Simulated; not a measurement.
# Charge state −1 of I_F in MgF2 (P4_2/mnm)

How does the lattice of MgF2 (P4_2/mnm) respond to I_F at charge −1, and which states lie at the filling edge? The model is a cell of 72 host atoms with 1 F taken out and 1 I put in.

Program: an electronic-structure code. Level of theory: plane-wave PAW DFT, PBEsol; relaxation and single points of a defect supercell at fixed charge in a uniform background. Results are calculated unless marked as measured.

**1. Set-up**

The cell holds 72 atoms: 24 Mg, 47 F and 1 I. Cell: a = 9.279 Å, b = 9.279 Å, c = 9.191 Å, α = 90.0°, β = 90.0°, γ = 90.0°. It derives from MgF2 (space group P4_2/mnm). Nearest the centre at fractional (0.402, 0.598, 0.500): I28 at 0.00 Å, Mg25 at 1.99 Å, Mg62 at 2.00 Å, Mg68 at 2.00 Å, F48 at 2.58 Å, F29 at 2.82 Å, F15 at 2.82 Å, F35 at 2.82 Å. The cell carries charge −1.

The host's dielectric constants go in as inputs: (2.03, 2.03, 2.06) for the electrons alone, (5.73, 5.73, 4.84) with the ions, from a response run on this crystal (DFPT, PBEsol) at that run's own cell.

The cell's shortest repeat is 9.2 Å.

Spin is on, and the cell's moment is fixed at 1 μB.

**2. Relaxation, PBEsol**

Each atom starts 0.05 Å or so off its site in a random direction: a symmetric start keeps its symmetry, and would miss off-centre moves and Jahn–Teller distortions. Forces are taken at one point at (¼, ¼, ¼). The cell holds 1 electron more than the neutral one, with a uniform background that keeps it neutral on the whole. The electron count is odd, so at least one spin is unpaired; this run locks the moment at 1 μB.

Contents of qm1_M1.relax/input.yaml:

```yaml
crystal:
  lattice:
    - [9.27873723, 0.0, 0.0]
    - [0.0, 9.27873723, 0.0]
    - [0.0, 0.0, 9.19092355]
  atoms:
    - { symbol: Mg, position: [0.25, 0.25, 0.16666667] }
    - { symbol: Mg, position: [0.0, 0.0, 0.0] }
    - { symbol: F, position: [0.34826869, 0.34826869, 0.0] }
    - { symbol: F, position: [0.40173131, 0.09826869, 0.16666667] }
    - { symbol: F, position: [0.15173131, 0.15173131, 0.0] }
    - { symbol: F, position: [0.09826869, 0.40173131, 0.16666667] }
    - { symbol: Mg, position: [0.25, 0.25, 0.5] }
    - { symbol: Mg, position: [0.0, 0.0, 0.33333333] }
    - { symbol: F, position: [0.34826869, 0.34826869, 0.33333333] }
    - { symbol: F, position: [0.40173131, 0.09826869, 0.5] }
    - { symbol: F, position: [0.15173131, 0.15173131, 0.33333333] }
    - { symbol: F, position: [0.09826869, 0.40173131, 0.5] }
    - { symbol: Mg, position: [0.25, 0.25, 0.83333333] }
    - { symbol: Mg, position: [0.0, 0.0, 0.66666667] }
    - { symbol: F, position: [0.34826869, 0.34826869, 0.66666667] }
    - { symbol: F, position: [0.40173131, 0.09826869, 0.83333333] }
    - { symbol: F, position: [0.15173131, 0.15173131, 0.66666667] }
    - { symbol: F, position: [0.09826869, 0.40173131, 0.83333333] }
    - { symbol: Mg, position: [0.25, 0.75, 0.16666667] }
    - { symbol: Mg, position: [0.0, 0.5, 0.0] }
    - { symbol: F, position: [0.34826869, 0.84826869, 0.0] }
    - { symbol: F, position: [0.40173131, 0.59826869, 0.16666667] }
    - { symbol: F, position: [0.15173131, 0.65173131, 0.0] }
    - { symbol: F, position: [0.09826869, 0.90173131, 0.16666667] }
    - { symbol: Mg, position: [0.25, 0.75, 0.5] }
    - { symbol: Mg, position: [0.0, 0.5, 0.33333333] }
    - { symbol: F, position: [0.34826869, 0.84826869, 0.33333333] }
    - { symbol: I, position: [0.40173131, 0.59826869, 0.5] }
    - { symbol: F, position: [0.15173131, 0.65173131, 0.33333333] }
    - { symbol: F, position: [0.09826869, 0.90173131, 0.5] }
    - { symbol: Mg, position: [0.25, 0.75, 0.83333333] }
    - { symbol: Mg, position: [0.0, 0.5, 0.66666667] }
    - { symbol: F, position: [0.34826869, 0.84826869, 0.66666667] }
    - { symbol: F, position: [0.40173131, 0.59826869, 0.83333333] }
    - { symbol: F, position: [0.15173131, 0.65173131, 0.66666667] }
    - { symbol: F, position: [0.09826869, 0.90173131, 0.83333333] }
    - { symbol: Mg, position: [0.75, 0.25, 0.16666667] }
    - { symbol: Mg, position: [0.5, 0.0, 0.0] }
    - { symbol: F, position: [0.84826869, 0.34826869, 0.0] }
    - { symbol: F, position: [0.90173131, 0.09826869, 0.16666667] }
    - { symbol: F, position: [0.65173131, 0.15173131, 0.0] }
    - { symbol: F, position: [0.59826869, 0.40173131, 0.16666667] }
    - { symbol: Mg, position: [0.75, 0.25, 0.5] }
    - { symbol: Mg, position: [0.5, 0.0, 0.33333333] }
    - { symbol: F, position: [0.84826869, 0.34826869, 0.33333333] }
    - { symbol: F, position: [0.90173131, 0.09826869, 0.5] }
    - { symbol: F, position: [0.65173131, 0.15173131, 0.33333333] }
    - { symbol: F, position: [0.59826869, 0.40173131, 0.5] }
    - { symbol: Mg, position: [0.75, 0.25, 0.83333333] }
    - { symbol: Mg, position: [0.5, 0.0, 0.66666667] }
    - { symbol: F, position: [0.84826869, 0.34826869, 0.66666667] }
    - { symbol: F, position: [0.90173131, 0.09826869, 0.83333333] }
    - { symbol: F, position: [0.65173131, 0.15173131, 0.66666667] }
    - { symbol: F, position: [0.59826869, 0.40173131, 0.83333333] }
    - { symbol: Mg, position: [0.75, 0.75, 0.16666667] }
    - { symbol: Mg, position: [0.5, 0.5, 0.0] }
    - { symbol: F, position: [0.84826869, 0.84826869, 0.0] }
    - { symbol: F, position: [0.90173131, 0.59826869, 0.16666667] }
    - { symbol: F, position: [0.65173131, 0.65173131, 0.0] }
    - { symbol: F, position: [0.59826869, 0.90173131, 0.16666667] }
    - { symbol: Mg, position: [0.75, 0.75, 0.5] }
    - { symbol: Mg, position: [0.5, 0.5, 0.33333333] }
    - { symbol: F, position: [0.84826869, 0.84826869, 0.33333333] }
    - { symbol: F, position: [0.90173131, 0.59826869, 0.5] }
    - { symbol: F, position: [0.65173131, 0.65173131, 0.33333333] }
    - { symbol: F, position: [0.59826869, 0.90173131, 0.5] }
    - { symbol: Mg, position: [0.75, 0.75, 0.83333333] }
    - { symbol: Mg, position: [0.5, 0.5, 0.66666667] }
    - { symbol: F, position: [0.84826869, 0.84826869, 0.66666667] }
    - { symbol: F, position: [0.90173131, 0.59826869, 0.83333333] }
    - { symbol: F, position: [0.65173131, 0.65173131, 0.66666667] }
    - { symbol: F, position: [0.59826869, 0.90173131, 0.83333333] }
  host:
    repeats: [2, 2, 3]
    atoms:
      - { symbol: Mg, position: [0.5, 0.5, 0.5] }
      - { symbol: Mg, position: [0.0, 0.0, 0.0] }
      - { symbol: F, position: [0.69653738, 0.69653738, 0.0] }
      - { symbol: F, position: [0.80346262, 0.19653738, 0.5] }
      - { symbol: F, position: [0.30346262, 0.30346262, 0.0] }
      - { symbol: F, position: [0.19653738, 0.80346262, 0.5] }
total_charge: -1
basis:
  ecutwfc: 420
  xc_grid: 2
hamiltonian:
  xc: pbesol
  pseudopotentials: { kind: paw, paw: { folder: soft_1 }, xc_functional: pbe }
kpoints:
  mp_grid: { grid: [1, 1, 1], shift: [0.25, 0.25, 0.25] }
magnetization:
  spin_polarized: true
  initial_magnetization: 1
  spin_locking: { lock_magnetization: hard }
scf:
  occupations: { method: fixed }
  max_iter: 100
output:
  forces: true
  charged_corrections:
    epsilon: [2.03, 2.03, 2.06]
    static_epsilon: [5.73, 5.73, 4.84]
    defect_position: [0.401731, 0.598269, 0.5]
relax:
  f_tol: 0.02
  max_steps: 80
  random_displacement: { amplitude: 0.05, seed: 9943 }
checkpoint:
  write: "../qm1_M1.relax.run"
  compress: false
  write_wavefunctions: true
  write_every: 100000
```

Launch:

```sh
> dft run input.yaml --threads 4 --pin off --max-ram 7536MiB --backend cpu --events-out ev --progress --plain --runs-dir out
```

Numbers of over 12 decimals in the logs are rounded to 6 here.

What it wrote:

```text
[... repeated set-up lines and file paths are left out, and long positions are rounded to six places ...]
Engine: dft, aarch64-unknown-linux-gnu
Pseudopotentials: kind: paw
Pseudopotential: Mg, paw, valence charge 10, recommended cutoff 420 eV (normal), soft_1/Mg.paw
Pseudopotential: F, paw, valence charge 7, recommended cutoff 420 eV (normal), soft_1/F.paw
Pseudopotential: I, paw, valence charge 17, recommended cutoff 420 eV (normal), soft_1/I.paw
Functional definition: PBEsol
  exchange = pbesol_x
  correlation = pbesol_c
Crystal: 72 atoms, lattice volume = 791.292 Å³
Basis set: ecut = 420 eV, 15483 PW (Γ), exchange–correlation on 128×128×128 points (8 copies of the dense FFT grid, shifted against one another)
Bands: 366, of which v1, the nominal top of the filled ones, is band 294 counted from 1 (293 counted from 0)
Symmetry: 1 space group operations
k-points: 1
Non-local potential: Mg, projectors of the file, l = 0: 3, l = 1: 2, l = 2: 1
Non-local potential: F, projectors of the file, l = 0: 2, l = 1: 2, l = 2: 1
Non-local potential: I, projectors of the file, l = 0: 2, l = 1: 2, l = 2: 2, l = 3: 1
PAW form: soft (Blöchl's): semilocal exchange-correlation on the pseudo side does not see the compensation charge
PAW frozen core: Mg, regenerated for the run's functional, and the local potential with it (the file was generated under x = pbe(κ = 0.804, μ = 0.219515), c = pbe(β = 0.066725))
PAW frozen core: F, regenerated for the run's functional, and the local potential with it (the file was generated under x = pbe(κ = 0.804, μ = 0.219515), c = pbe(β = 0.066725))
PAW frozen core: I, regenerated for the run's functional, and the local potential with it (the file was generated under x = pbe(κ = 0.804, μ = 0.219515), c = pbe(β = 0.066725))
PAW one-centre angular grid: Mg, 110 points (default); XC on 64 Gauss nodes
PAW one-centre angular grid: F, 110 points (default); XC on 64 Gauss nodes
PAW one-centre angular grid: I, 590 points (default); XC on 64 Gauss nodes
Initial density: superposition of atomic densities (chi_scale 0.1, normalization cell, long waves kept (reshape's long-wave potential 0.78 eV rms))
Starting moments: Σ|m| = 1 μB on 72 of 72 sites
Initial wavefunctions: pseudopotential atomic-orbital guess
Functional: x = pbesol(κ = 0.804, μ = 0.123457), c = pbesol(β = 0.046)
SCF iter   1: F=—  HF=-91072.210277 eV  |F-HF|=—  |Δ(HF+E_count)|=         —  Δρ=6.20e-2 (↑6.20e-2 ↓6.19e-2)  dr2=1.06e2  dr2_m=1.18e-1  M=1.000 μB ∫|m|=1.070 μB  β_m=0.30  ethr=3.10e-3  ⟨swp⟩=6.0  Hψ=2210  notcnv=0  defer=138
preconditioner: auto → Resta (q_TF=auto, 2.596 Å⁻¹)  ε∞=3.8  [insulator: Δε(μ)=0.351 eV  Ē_g=13.459 eV  n_scr=250 (ndim 8)  ℏωp=22.4 eV  f_vac=0.005  ε∞_Penn≈3.8]
spin=Collinear: Resta preconditioning applied to the charge; magnetization (m = ρ↑ − ρ↓) channel mixes plain (no charge-response kernel on spin).
SCF iter   2: F=—  HF=-91049.811715 eV  |F-HF|=—  |Δ(HF+E_count)|=    2.24e1  Δρ=3.49e-2 (↑3.35e-2 ↓3.49e-2)  dr2=3.57e1  dr2_m=1.49e-2  M=1.000 μB ∫|m|=1.010 μB  β_m=0.47  ethr=3.10e-3  ⟨swp⟩=3.5  Hψ=1340  notcnv=0  defer=138
SCF iter   3: F=—  HF=-91039.979097 eV  |F-HF|=—  |Δ(HF+E_count)|=    9.83e0  Δρ=1.19e-2 (↑1.16e-2 ↓1.19e-2)  dr2=6.52e0  dr2_m=2.55e-3  M=1.000 μB ∫|m|=1.016 μB  β_m=0.62  ethr=3.10e-3  ⟨swp⟩=3.0  Hψ=1336  notcnv=0  defer=138
SCF iter   4: F=—  HF=-91037.965799 eV  |F-HF|=—  |Δ(HF+E_count)|=    2.01e0  Δρ=3.12e-3 (↑3.12e-3 ↓3.05e-3)  dr2=3.60e-1  dr2_m=4.07e-4  M=1.000 μB ∫|m|=1.023 μB  β_m=0.70  ethr=1.11e-3  ⟨swp⟩=3.0  Hψ=1090  notcnv=0  defer=140
SCF iter   5: F=—  HF=-91037.937033 eV  |F-HF|=—  |Δ(HF+E_count)|=   2.88e-2  Δρ=1.62e-3 (↑1.62e-3 ↓1.56e-3)  dr2=6.79e-2  dr2_m=1.33e-4  M=1.000 μB ∫|m|=1.022 μB  β_m=0.73  ethr=6.13e-5  ⟨swp⟩=2.5  Hψ=1329  notcnv=0  defer=140
SCF iter   6: F=—  HF=-91037.941035 eV  |F-HF|=—  |Δ(HF+E_count)|=   4.00e-3  Δρ=6.52e-4 (↑6.52e-4 ↓6.49e-4)  dr2=1.17e-2  dr2_m=4.44e-5  M=1.000 μB ∫|m|=1.021 μB  β_m=0.76  ethr=1.16e-5  ⟨swp⟩=3.0  Hψ=990  notcnv=0  defer=141
SCF iter   7: F=—  HF=-91037.943428 eV  |F-HF|=—  |Δ(HF+E_count)|=   2.39e-3  Δρ=1.55e-4 (↑1.55e-4 ↓1.52e-4)  dr2=6.08e-4  dr2_m=2.62e-6  M=1.000 μB ∫|m|=1.019 μB  β_m=0.83  ethr=1.99e-6  ⟨swp⟩=2.0  Hψ=985  notcnv=0  defer=141
SCF iter   8: F=—  HF=-91037.945669 eV  |F-HF|=—  |Δ(HF+E_count)|=   2.24e-3  Δρ=5.60e-5 (↑5.60e-5 ↓5.27e-5)  dr2=9.14e-5  dr2_m=5.83e-7  M=1.000 μB ∫|m|=1.019 μB  β_m=0.86  ethr=1.04e-7  ⟨swp⟩=2.5  Hψ=1203  notcnv=0  defer=141
SCF iter   9: F=—  HF=-91037.945711 eV  |F-HF|=—  |Δ(HF+E_count)|=   4.23e-5  Δρ=2.69e-5 (↑2.69e-5 ↓2.62e-5)  dr2=1.49e-5  dr2_m=5.33e-8  M=1.000 μB ∫|m|=1.019 μB  β_m=0.78  ethr=1.56e-8  ⟨swp⟩=2.0  Hψ=1136  notcnv=0  defer=141
SCF iter  10: F=-91037.945711 eV  HF=-91037.945711 eV  |F-HF|=2.56e-7  |Δ(HF+E_count)|=   6.31e-7  Δρ=7.96e-6 (↑7.92e-6 ↓7.96e-6)  dr2=1.51e-6  dr2_m=3.14e-9  M=1.000 μB ∫|m|=1.019 μB  ethr=1.70e-9  ⟨swp⟩=4.0  Hψ=1868  notcnv=0
SCF 1 converged in 10 iterations: F = -91037.945711 eV  dr2 = 1.51e-6
  greatest PAW one-centre occupation: 1.001 electrons in one spin orbital (limit 2), on the Mg atom at site 24 (counted from 0), in its partial waves of l = 1
relax step   1: F+E_penalty+E_count = -91037.94571095 eV  Δ(F+E_penalty+E_count) = +0.000e0 eV  max|allowed force component| = 1.280e1 eV/Å  Δτ_max = 0.0000 Å  (10 SCF iters, dr2 threshold 1.00e-5 eV, accepted)
[... the SCF cycles and remarks between the steps are left out from here to the last step ...]
relax step   2: F+E_penalty+E_count = -91043.21726979 eV  Δ(F+E_penalty+E_count) = -5.272e0 eV  max|allowed force component| = 5.553e0 eV/Å  Δτ_max = 0.1949 Å  (5 SCF iters, dr2 threshold 1.00e-4 eV, accepted)
relax step   3: F+E_penalty+E_count = -91046.33735858 eV  Δ(F+E_penalty+E_count) = -3.120e0 eV  max|allowed force component| = 3.060e0 eV/Å  Δτ_max = 0.2000 Å  (6 SCF iters, dr2 threshold 1.00e-4 eV, accepted)
relax step   4: F+E_penalty+E_count = -91047.42195873 eV  Δ(F+E_penalty+E_count) = -1.085e0 eV  max|allowed force component| = 6.130e-1 eV/Å  Δτ_max = 0.1991 Å  (6 SCF iters, dr2 threshold 1.00e-4 eV, accepted)
relax step   5: F+E_penalty+E_count = -91047.60619371 eV  Δ(F+E_penalty+E_count) = -1.842e-1 eV  max|allowed force component| = 1.140e-1 eV/Å  Δτ_max = 0.2000 Å  (6 SCF iters, dr2 threshold 2.35e-5 eV, accepted)
relax step   6: F+E_penalty+E_count = -91047.62234133 eV  Δ(F+E_penalty+E_count) = -1.615e-2 eV  max|allowed force component| = 1.341e-1 eV/Å  Δτ_max = 0.1022 Å  (7 SCF iters, dr2 threshold 8.12e-7 eV, accepted)
relax step   7: F+E_penalty+E_count = -91047.62514300 eV  Δ(F+E_penalty+E_count) = -2.802e-3 eV  max|allowed force component| = 7.263e-2 eV/Å  Δτ_max = 0.0746 Å  (6 SCF iters, dr2 threshold 1.12e-6 eV, accepted)
relax step   8: F+E_penalty+E_count = -91047.62621471 eV  Δ(F+E_penalty+E_count) = -1.072e-3 eV  max|allowed force component| = 4.502e-3 eV/Å  Δτ_max = 0.0141 Å  (5 SCF iters, dr2 threshold 1.55e-6 eV, accepted)
iter 1 solved again at ethr=3.72e-11 eV; its pass at ethr=3.10e-3 eV (dr2=2.18e-7 eV) is discarded
SCF iter   1: F=—  HF=-91047.626215 eV  |F-HF|=—  |Δ(HF+E_count)|=         —  Δρ=3.35e-6 (↑3.35e-6 ↓3.23e-6)  dr2=2.18e-7  dr2_m=3.17e-10  M=1.000 μB ∫|m|=1.018 μB  β_m=0.30  ethr=3.72e-11  ⟨swp⟩=1.0  Hψ=1790  notcnv=0  defer=141
SCF iter   2: F=-91047.626215 eV  HF=-91047.626215 eV  |F-HF|=6.39e-9  |Δ(HF+E_count)|=   5.78e-9  Δρ=2.01e-6 (↑2.01e-6 ↓1.97e-6)  dr2=9.19e-8  dr2_m=1.75e-10  M=1.000 μB ∫|m|=1.018 μB  ethr=1.70e-11  ⟨swp⟩=2.0  Hψ=1963  notcnv=0
SCF 9 converged in 2 iterations: F = -91047.626215 eV  dr2 = 9.19e-8
relax step   9: F+E_penalty+E_count = -91047.62621477 eV  Δ(F+E_penalty+E_count) = -5.685e-8 eV  max|allowed force component| = 4.501e-3 eV/Å  Δτ_max = 0.0000 Å  (2 SCF iters, accepted)
NSCF: frozen V_eff on 1 k-points
the band table was solved once a step of the walk had ended and its energy, with any forces and stress, was formed, with the checks that follow a solve (3060 applications of the Hamiltonian). They found nothing against the state; [...]
SCF converged after 2 iterations
Magnetization: 1.0000 μB (294.0000 up, 293.0000 down)
Absolute magnetization: 1.0199 μB (∫|ρ↑−ρ↓|, with the PAW one-centre terms)
Spin contamination: 0.0002 ħ² per cell (⟨S²⟩ above its minimum at these occupations)
Per-site moments (μB) at R_I (Å): [(0.0036973, 0.817292), (0.00325575, 0.805681), (0.00242054, 0.823024), [... 69 left out ...]
Free energy (F): -91047.626215 eV
Harris-Foulkes:  -91047.626215 eV  (|F-HF|=6.39e-9)
Internal energy: -91047.626215 eV  (E = F + TS)
E sigma→0 (E₀):  -91047.626215 eV
Fermi energy:    10.165658 (↑ 10.165658, ↓ 4.896474) eV
--- Per-component energies (eV) ---
  E_band       = -9975.898179
  E_kinetic    = 11244.195605
  E_local      = -66846.562758  (includes V_loc(G=0)·N_el)
  E_nonlocal   = 8926.220753
  E_hartree    = 23534.561260
  E_xc         = -4355.528611
  E_vxc        = -5599.258760  (∫ρ·V_xc dr)
  E_paw        = -20982.343461  (= ΣΔE_a)
  E_vpaw       = -4769.643182  (= ΣTr[D̂ρ^β])
  E_aug_tail   = 0.026436  (compensation charges beyond the density's cutoff)
  E_ewald      = -42572.015076
  E_core_change = 3.819637  (= ΣΔE_core)
  E_smearing   = -0.000000  (= −TS)
  E_closure    = 0.000000  (closes the sum)
  E_deformation_potential = -13.300145  (in the stress; not in F)
  Σ components = -91047.626215   (vs F -91047.626215, Δ=0.00e0)
--- Forces (eV/Å), atoms counted from 1 ---
  atom   1  Mg    -0.00015069    -0.00081599    -0.00021811
  atom   2  Mg    -0.00024015    -0.00012890    -0.00027993
  [... 12 atoms left out ...]
  atom  15  F      0.00009452     0.00213441    -0.00118654
  [... 9 atoms left out ...]
  atom  25  Mg    -0.00200068     0.00302386     0.00052590
  [... 2 atoms left out ...]
  atom  28  I     -0.00171473     0.00358931    -0.00074876
  atom  29  F      0.00013889     0.00001123    -0.00097253
  [... 3 atoms left out ...]
  atom  33  F     -0.00003565    -0.00287359    -0.00001371
  [... 1 atom left out ...]
  atom  35  F      0.00015790     0.00038196     0.00092063
  [... 12 atoms left out ...]
  atom  48  F     -0.00140271     0.00274316    -0.00012731
  [... 13 atoms left out ...]
  atom  62  Mg     0.00118520    -0.00306976    -0.00283540
  [... 5 atoms left out ...]
  atom  68  Mg     0.00131515    -0.00309447     0.00256377
  [... 2 atoms left out ...]
  atom  71  F     -0.00044391     0.00181678    -0.00284362
  [... 1 atom left out ...]
  max |Σ_I F_I| component: 2.33e-4 eV/Å
--- Charged-cell corrections in eV (Makov–Payne, q = -1.000 e, ε = [5.730, 5.730, 4.840]) ---
  F (periodic)     = -91047.626215  (uncorrected; the corrections below are reported, never added to it)
  E_corr1          = +0.406973  (monopole, q²α_M/2ε̄L, of the cell on which ε is isotropic)
  F Makov-Payne    = -91047.219242  (F + E_corr1; no measured alignment; for a localised charge, not one spread in a band: unchecked)
  no potential alignment in this run, which stands beside a crystal: run the host's input off dft write-host-input, and read the two finished runs by dft place-levels (neither reads a slab, a wire or a sheet, whose cell leaves a vacuum)
--- Band table (eV) ---
  k-point 0 ↑: bands = ["-68.0836", "-68.0125", "-68.0088", "-68.0056", [... 358 left out ...] "18.1671", "18.1942", "18.2342", "18.3306"]
  k-point 0 ↓: bands = ["-68.0790", "-68.0092", "-68.0054", "-68.0019", [... 358 left out ...] "18.2290", "18.2575", "18.2992", "18.3919"]
--- Relaxed structure (9 steps of the walk, 9 accepted, 0 SCFs on fresh bases) ---
  F+E_penalty+E_count = -91047.62621477 eV   max|allowed force component| = 4.501e-3 eV/Å
  atoms:
    - { symbol: Mg, position: [0.249745, 0.247691, 0.164757] }
    - { symbol: Mg, position: [0.000411, -0.002592, -0.000703] }
    [... 12 atoms left out ...]
    - { symbol: F, position: [0.353006, 0.342411, 0.669408] }
    [... 9 atoms left out ...]
    - { symbol: Mg, position: [0.195217, 0.774472, 0.499213] }
    [... 2 atoms left out ...]
    - { symbol: I, position: [0.432243, 0.653955, 0.498956] }
    - { symbol: F, position: [0.137398, 0.660784, 0.328157] }
    [... 3 atoms left out ...]
    - { symbol: F, position: [0.316711, 0.881289, 0.672861] }
    [... 1 atom left out ...]
    - { symbol: F, position: [0.137268, 0.661039, 0.670408] }
    [... 12 atoms left out ...]
    - { symbol: F, position: [0.598339, 0.383910, 0.499279] }
    [... 13 atoms left out ...]
    - { symbol: Mg, position: [0.523113, 0.469831, 0.314299] }
    [... 5 atoms left out ...]
    - { symbol: Mg, position: [0.522864, 0.470003, 0.684184] }
    [... 2 atoms left out ...]
    - { symbol: F, position: [0.682926, 0.623898, 0.678120] }
    [... 1 atom left out ...]
```

Wall time 3.1 min (4 threads of Arm Neoverse V2, shared host); peak memory 3.2 GiB; 12 min of CPU time.

Step by step:

| step | energy less that of the first step (eV) | largest force component (eV/Å) |
| --- | --- | --- |
| 1 | 0.0000 | 12.8017 |
| 2 | -5.2716 | 5.5533 |
| 3 | -8.3916 | 3.0596 |
| 4 | -9.4762 | 0.6130 |
| 5 | -9.6605 | 0.1140 |
| 6 | -9.6766 | 0.1341 |
| 7 | -9.6794 | 0.0726 |
| 8 | -9.6805 | 0.0045 |
| 9 | -9.6805 | 0.0045 |

The atoms that moved most (Å, from the sites as typed, ahead of the random displacement, the mean shift of all atoms taken out):

| atom | dx | dy | dz | length |
| --- | --- | --- | --- | --- |
| I28 | 0.288 | 0.511 | -0.003 | 0.587 |
| Mg25 | -0.503 | 0.221 | -0.001 | 0.550 |
| F27 | -0.293 | 0.303 | -0.063 | 0.426 |
| F33 | -0.287 | 0.301 | 0.063 | 0.421 |
| F65 | 0.299 | -0.269 | -0.112 | 0.417 |
| F71 | 0.295 | -0.264 | 0.112 | 0.411 |
| Mg62 | 0.220 | -0.286 | -0.168 | 0.398 |
| Mg68 | 0.218 | -0.284 | 0.167 | 0.395 |

The largest force component ends at 0.0045 eV/Å, within the tolerance of 0.02 eV/Å. The energy fell by 9.68 eV, counted from the randomly displaced start.

Neighbours of I28 at the end:

| atom | distance (Å) |
| --- | --- |
| Mg25 | 2.467 |
| Mg62 | 2.551 |
| Mg68 | 2.553 |
| F27 | 2.855 |
| F33 | 2.855 |
| F71 | 2.864 |
| F65 | 2.864 |
| F66 | 2.939 |
| F48 | 2.942 |

(Part 1 of 2 ends here.)

[Logs are printed without paths, hosts, clocks, repeated set-up lines and the standing remarks that a program may print on its own settings, such as how far it seeks lower states.]

[Hosts, paths, dates, database ids (printed as entryN), source tags and the programs' standing remarks are cut or masked in the printed files.]

[A defect's name tells the site on which it was built; relaxed atoms can leave that site.]

[For some hosts the program warned that the k-mesh of the response run may be too coarse for force constants and the static dielectric constant; such warnings are not shown here.]
